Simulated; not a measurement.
# CdF2 (model structure): second-harmonic generation and kin

How strongly does CdF2 (model structure) double the frequency of light? The structure is a model built here, which may or may not match a known phase.

Calculated with an electronic-structure code; DFT, PBE, plane-wave PAW, default files, scalar-relativistic, independent-particle optical response without local fields.

**1. Set-up**

The cell holds 3 atoms: 1 Cd and 2 F. Its edges and angles: a = 3.128 Å, b = 3.128 Å, c = 28.211 Å, α = 90.0°, β = 90.0°, γ = 90.0°. All Cl replaced by F in a single layer of CdCl2. Vacuum lies along c. The height across the vacuum is the one that the program set for its solve, not the one typed.

**2. Relaxation**

Spectra hang on bond lengths, so the cell is first brought to its minimum.

This step: DFT, PBE, plane-wave PAW, default files, scalar-relativistic, relaxation.

Contents of input.yaml:

```yaml
crystal:
  lattice:
    - [3.12810118, 0.0, 0.0]
    - [0.0, 3.12810118, 0.0]
    - [0.0, 0.0, 18.87485745]
  atoms:
    - { symbol: Cd, position: [0.0, 0.0, 0.5] }
    - { symbol: F, position: [0.5, 0.0, 0.44157016] }
    - { symbol: F, position: [0.0, 0.5, 0.55842984] }
  periodic: [true, true, false]
kpoints:
  mp_grid: { grid: [9, 9, 1] }
scf:
  occupations: { method: fermi_dirac, width: 0.05 }
hamiltonian:
  xc: pbe
  pseudopotentials: { kind: paw }
output:
  forces: true
  stress: true
relax:
  f_tol: 0.02
  max_steps: 50
  cell: {}
```

On the command line:

```console
> dft run input.yaml --threads 4 --pin off --max-ram 8192MiB --backend cpu --events-out ev --progress --plain --runs-dir out
```

Numbers of over 12 decimals in the logs are rounded to 6 here.

The program printed:

```text
[...]
F+E_penalty+E_count = -9871.50708700 eV   max|allowed force component| = 1.360e-3 eV/Å   (the final SCF, on the basis selected at the relaxed cell)
  cell:  # Å, volume = 420.7439 Å³
    - [3.861859, 0.0, 0]
    - [0.0, 3.861859, 0.0]
    - [0, 0.0, 28.211420]
  atoms:
    - { symbol: Cd, position: [0, 0.0, 0.334525] }
    - { symbol: F, position: [0.500000, 0.0, 0.301331] }
    - { symbol: F, position: [0, 0.500000, 0.367719] }
[key lines of the parts left out:]
SCF converged after 6 iterations
Free energy (F): -9871.507087 eV
Fermi energy:    -6.463141 eV
P = ½ c Tr σ = 0.0131 N/m
```

Wall time 14 s (4 threads of AMD EPYC 9R45, shared host); peak memory 0.69 GiB; 48 s of CPU time.

With the open boundary the program solves in a cell lengthened to 28.2 Å along the normal; volumes below are of that cell.

Step by step:

| step | energy less that of the first step (eV) | largest force component (eV/Å) | volume (Å³) |
| --- | --- | --- | --- |
| 1 | 0.0000 | 4.5251 | 276.05 |
| 2 | -1.4025 | 1.2588 | 303.74 |
| 3 | -1.6328 | 0.3305 | 326.26 |
| 4 | -1.6521 | 0.0769 | 342.02 |
| 5 | -1.6552 | 0.0498 | 339.05 |
| 6 | -1.6558 | 0.0003 | 338.60 |
| 7* | -1.8127 | 0.0072 | 338.60 |
| 8 | -1.8885 | 0.0032 | 359.57 |
| 9 | -1.9146 | 0.0603 | 390.91 |
| 10 | -1.9148 | 0.0193 | 391.34 |
| 11 | -1.9147 | 0.0002 | 391.48 |
| 12* | -1.9859 | 0.0001 | 391.48 |
| 13 | -1.9941 | 0.0240 | 413.55 |
| 14 | -1.9921 | 0.0003 | 417.22 |
| 15* | -2.0089 | 0.0003 | 417.22 |
| 16 | -2.0079 | 0.0014 | 420.74 |
| 17* | -2.0093 | 0.0014 | 420.74 |

Relaxation steps marked * repeat the geometry before them on a plane-wave basis chosen anew for their cell, so energy and pressure can jump there.

The run keeps the 8 symmetry operations that it works with, so distortions that break them were not tested.

| cell as run | before | after | change |
| --- | --- | --- | --- |
| a (Å) | 3.128 | 3.862 | +23.5 % |
| b (Å) | 3.128 | 3.862 | +23.5 % |

The atoms that moved most (Å, along periodic axes as changes of fractional coordinates times the final cell, across vacuum about the mean position):

| atom | dx | dy | dz | length |
| --- | --- | --- | --- | --- |
| F3 | 0.000 | 0.000 | -0.166 | 0.166 |
| F2 | 0.000 | 0.000 | 0.166 | 0.166 |

Final coordinates:

```
Cd F
1.0
     3.86186    0.00000    0.00000
     0.00000    3.86186    0.00000
     0.00000    0.00000   28.21142
Cd F
1 2
Direct
  0.00000 0.00000 0.33453
  0.50000 0.00000 0.30133
  0.00000 0.50000 0.36772
```

The relaxation ends with a largest force component of 0.0014 eV/Å.

**3. Ground state and bands**

First the ground state: is it a metal or has it a gap?

This step: DFT, PBE, plane-wave PAW, default files, scalar-relativistic, ground state.

Contents of input.yaml:

```yaml
crystal:
  lattice:
    - [3.8618591873, 0.0, 0.0]
    - [0.0, 3.8618591873, 0.0]
    - [0.0, 0.0, 16.87]
  atoms:
    - { symbol: Cd, position: [0.0, 0.0, 0.5] }
    - { symbol: F, position: [0.5, 0.0, 0.4444906017] }
    - { symbol: F, position: [0.0, 0.5, 0.5555093983] }
kpoints:
  mp_grid: { grid: [7, 7, 1] }
  band_path:
    path: [[0.5, 0.5, 0.0], [0.0, 0.0, 0.0], [0.0, 0.5, 0.0], [0.5, 0.5, 0.0]]
    npoints: 20
scf:
  occupations: { method: fermi_dirac, width: 0.05 }
  n_extra_bands: 7
hamiltonian:
  xc: pbe
  pseudopotentials: { kind: paw }
output:
  forces: true
  stress: true
  populations: true
  write_bands: true
  write_density: true
  write_potential: true
  elf: true
  volumetric_format: npy
```

The program printed:

```text
[...]
Crystal: 3 atoms, lattice volume = 251.598 Å³
Basis set: ecut = 420 eV, 4961 PW (Γ), exchange–correlation on 54×54×240 points (8 copies of the dense FFT grid, shifted against one another)
Bands: 24, of which v1, the nominal top of the filled ones, is band 17 counted from 1 (16 counted from 0)
[...]
k-points: 10 of 49
[...]
SCF 1 converged in 7 iterations: F = -9871.507045 eV  dr2 = 6.56e-9
[...]
SCF converged after 7 iterations
Free energy (F): -9871.507045 eV
[...]
Fermi energy:    -4.148635 eV
[...]
```

Run time: 1.8 s. Hardware: 4 threads; peak memory 0.6 GiB.

This step gave:

* free energy: -9871.5070 eV
* Fermi energy: -4.149 eV
* gap by band count: 3.823 eV
* electrons: 34
* symmetry operations: 8
* gap on the k-mesh: 3.823 eV
* gap on the path: 3.819 eV
* least direct gap on the path: 3.952 eV

There is a gap, 3.82 eV on the path.

**4. Spectrum**

The spectrum is a sum over vertical transitions between filled and empty bands at the fixed density, so many empty bands are needed.

This step: DFT, PBE, plane-wave PAW, default files, scalar-relativistic, independent-particle optical response without local fields.

input.yaml, the sections that differ from step 3:

```yaml
kpoints:
  mp_grid: { grid: [7, 7, 1] }
scf:
  occupations: { method: fixed }
output:
  optics:
    e_range: [0, 15]
    de: 0.05
    sigma: 0.1
    nscf_kmesh: { grid: [12, 12, 1] }
    bands: { spectra_wanted_up_to: 15 }
# crystal, hamiltonian: as in step 3
```

The program printed:

```text
[...]
Crystal: 3 atoms, lattice volume = 251.598 Å³
Basis set: ecut = 420 eV, 4961 PW (Γ)
Bands: 21, of which v1, the nominal top of the filled ones, is band 17 counted from 1 (16 counted from 0)
Symmetry: 8 space group operations
[...]
k-points: 10 of 49
[...]
SCF iter   1: F=—  HF=-9871.507030 eV  |F-HF|=—  |Δ(HF+E_count)|=         —  Δρ=1.06e-3  dr2=6.05e-3  ethr=1.77e-3  ⟨swp⟩=5.0  Hψ=877  notcnv=0  defer=9
[...]
SCF iter   9: F=-9871.507119 eV  HF=-9871.507119 eV  |F-HF|=1.27e-11  |Δ(HF+E_count)|=  1.36e-10  Δρ=3.69e-8  dr2=2.82e-12  ethr=1.00e-12  ⟨swp⟩=6.9  Hψ=892  notcnv=0
SCF 1 converged in 9 iterations: F = -9871.507119 eV  dr2 = 2.82e-12
[...]
NSCF: frozen V_eff on 28 k-points
[...]
output.optics: what the bands over the 49 summed would add to eps1, eps2 and the energy-loss function is held between a lower and an upper bound (10 Lanczos steps). eps1, eps2 and their loss function (loss_summed_bands) are given on every row as the summed bands alone make them. Along an axis, on a row where the two bounds hold the loss function to about 1 % of the greater of itself and 0.5 % of |1/eps|, its cell (loss_completed) is given, with the completed eps1 and eps2 that it is formed of (a cell that is left empty reads nan in the table and null in the record). The two bounds hold it so along every axis on all 301 rows up to 15.000 eV. [rest of the remark cut]
SCF converged after 9 iterations
Free energy (F): -9871.507119 eV
[...]
Internal energy: -9871.507119 eV  (E = F + TS)
E sigma→0 (E₀):  -9871.507119 eV
Fermi energy:    -6.132583 eV
[...]
--- Band table (eV; the first three rows and the last of 10) ---
  k-point 0: bands = [... 13 lower, -7.2271, -6.3820, -6.3820, -6.2612, -2.3096, 0.8880, 2.1957, 3.0033]
  k-point 1: bands = [... 13 lower, -7.2421, -6.5179, -6.3948, -6.1787, -2.0002, 1.1078, 2.3928, 3.2128]
  k-point 2: bands = [... 13 lower, -7.1253, -6.6535, -6.4321, -6.1571, -1.2293, 1.7057, 2.9513, 3.7254]
  k-point 9: bands = [... 13 lower, -7.1858, -6.6886, -6.6814, -6.6297, 1.3793, 3.3187, 3.4670, 4.2072]
```

It took 9.6 s on 4 threads; peak memory 1 GiB.

The column dr2 measures how far the density is from self-consistency, as an energy; F and HF (Harris–Foulkes) agree once it is small.

Read-outs, printed or worked out from the files:

* static polarisability along x: 0.4666 Å
* onset (0.5 % absorbance, or the direct gap if higher): 4.013 eV
* strongest absorbance peak: 13.89 eV
* peak absorbance: 4.369 %
* least direct gap on the mesh: 3.952 eV
* bands summed: 49
* spectra valid up to: 19.79 eV
* program's estimate of the k-sum error in Im epsilon: 0.16 %
* electrons in the f-sum: 6.606

The absorbance of the free sheet, E ∥ x or y has structure finer than the step of the table below, so its rows give means over 0.5 eV, whole bins alone (the curve runs from 0 to 15 eV). Peaks (eV: height): 6.75: 1.96, 9.90: 3.51, 13.90: 4.37.

Absorbance of the free sheet, E ∥ x or y against photon energy; means over each step:

| photon energy (eV) | absorbance of the free sheet, E ∥ x or y (%) |
| --- | --- |
| 3.5 | 2.9e-5 |
| 4.0 | 0.606 |
| 4.5 | 1.29 |
| 5.0 | 1.20 |
| 5.5 | 1.31 |
| 6.0 | 1.34 |
| 6.5 | 1.57 |
| 7.0 | 1.52 |
| 7.5 | 1.26 |
| 8.0 | 0.931 |
| 8.5 | 1.62 |
| 9.0 | 1.83 |
| 9.5 | 2.72 |
| 10.0 | 3.16 |
| 10.5 | 2.88 |
| 11.0 | 2.97 |
| 11.5 | 2.36 |
| 12.0 | 2.24 |
| 12.5 | 2.66 |
| 13.0 | 3.01 |
| 13.5 | 3.17 |
| 14.0 | 3.85 |
| 14.5 | 2.69 |

**5. Second-order susceptibility**

Perturbation theory gives the static χ(2) as a third derivative of the energy, with local fields and without empty bands; it vanishes with a centre of inversion.

This step: DFT, PBE, plane-wave PAW, default files, scalar-relativistic, static second-order response by perturbation theory.

input.yaml, the sections that differ from step 4:

```yaml
crystal:
  lattice:
    - [3.8618591873, 0.0, 0.0]
    - [0.0, 3.8618591873, 0.0]
    - [0.0, 0.0, 16.87]
  atoms:
    - { symbol: Cd, position: [0.0, 0.0, 0.5] }
    - { symbol: F, position: [0.5, 0.0, 0.4444906017] }
    - { symbol: F, position: [0.0, 0.5, 0.5555093983] }
  periodic: [true, true, false]
dielectric:
  raman: true
# kpoints, scf, hamiltonian: as in step 4
# output: removed
```

The program printed:

```text
[...]
Crystal: 3 atoms, lattice volume = 410.816 Å³
Basis set: ecut = 420 eV, 8133 PW (Γ), exchange–correlation on 54×54×384 points (8 copies of the dense FFT grid, shifted against one another)
Bands: 21, of which v1, the nominal top of the filled ones, is band 17 counted from 1 (16 counted from 0)
[...]
k-points: 25 of 49 (irreducible under 1 space group operation, time reversal used)
[...]
SCF 1 converged in 8 iterations: F = -9871.507015 eV  dr2 = 5.06e-11
[...]
DFPT response loops at Γ: preconditioner auto → none (the input reference at scf.mixing.eps_inf says where Resta's filter doesn't serve); β = 0.50; Broyden in place of MSR1
[...]
Bands: 18, of which v1, the nominal top of the filled ones, is band 17 counted from 1 (16 counted from 0)
k-points: 16 of 64 (irreducible under 4 space group operations)
[...]
SCF 1 converged in 6 iterations: F = -9871.501349 eV  dr2 = 1.48e-11
[...]
SCF converged after 8 iterations
Free energy (F): -9871.507015 eV
[...]
Fermi energy:    -8.457609 eV
[...]
ε∞ (high-frequency dielectric tensor):
[...]
α∞ (the layer's polarisability for a field applied outside it; Å, Gaussian; ε∞ is over the cell's 27.546 Å):
[...]
```

Elapsed: 64 s, on 4 threads; peak memory 1.9 GiB.

Read-outs, printed or worked out from the files:

| Quantity | Value |
| --- | --- |
| largest chi(2) component at low energy | 0.06400 nm pm/V |

Static second-order susceptibility; symmetry ties some of these components together, cell value times cell height. Chi2, by row:

| component | χ(2) (nm·pm/V) |
| --- | --- |
| xxz | -0.06 |
| yyz | 0.06 |

**6. Summary of results**

* gap on the path: 3.82 eV
* least direct gap on the path: 3.95 eV
* static polarisability along x: 0.467 Å
* onset (0.5 % absorbance, or the direct gap if higher): 4.01 eV
* strongest absorbance peak: 13.9 eV
* peak absorbance: 4.37 %
* largest chi(2) component at low energy (second-order susceptibility): 0.0640 nm pm/V

In words: The largest component at low energy is 0.0640 nm pm/V. In the base spectrum excitons and phonon-assisted transitions are missing, and so are local fields; PBE gaps are as a rule too small, which pulls the onset down and the polarisability up. In the base run ε includes the program's bounded estimate of what the bands above those summed add. In the base run the cell is 16.9 Å high, and the in-plane polarisability is (ε − 1) times that height over 4π; a run in another cell uses its own height.

[Logs are printed without paths, hosts, clocks, repeated set-up lines and the standing remarks that a program may print on its own settings, such as how far it seeks lower states.]

[Hosts, paths, dates, database ids (printed as entryN), source tags and the programs' standing remarks are cut or masked in the printed files.]
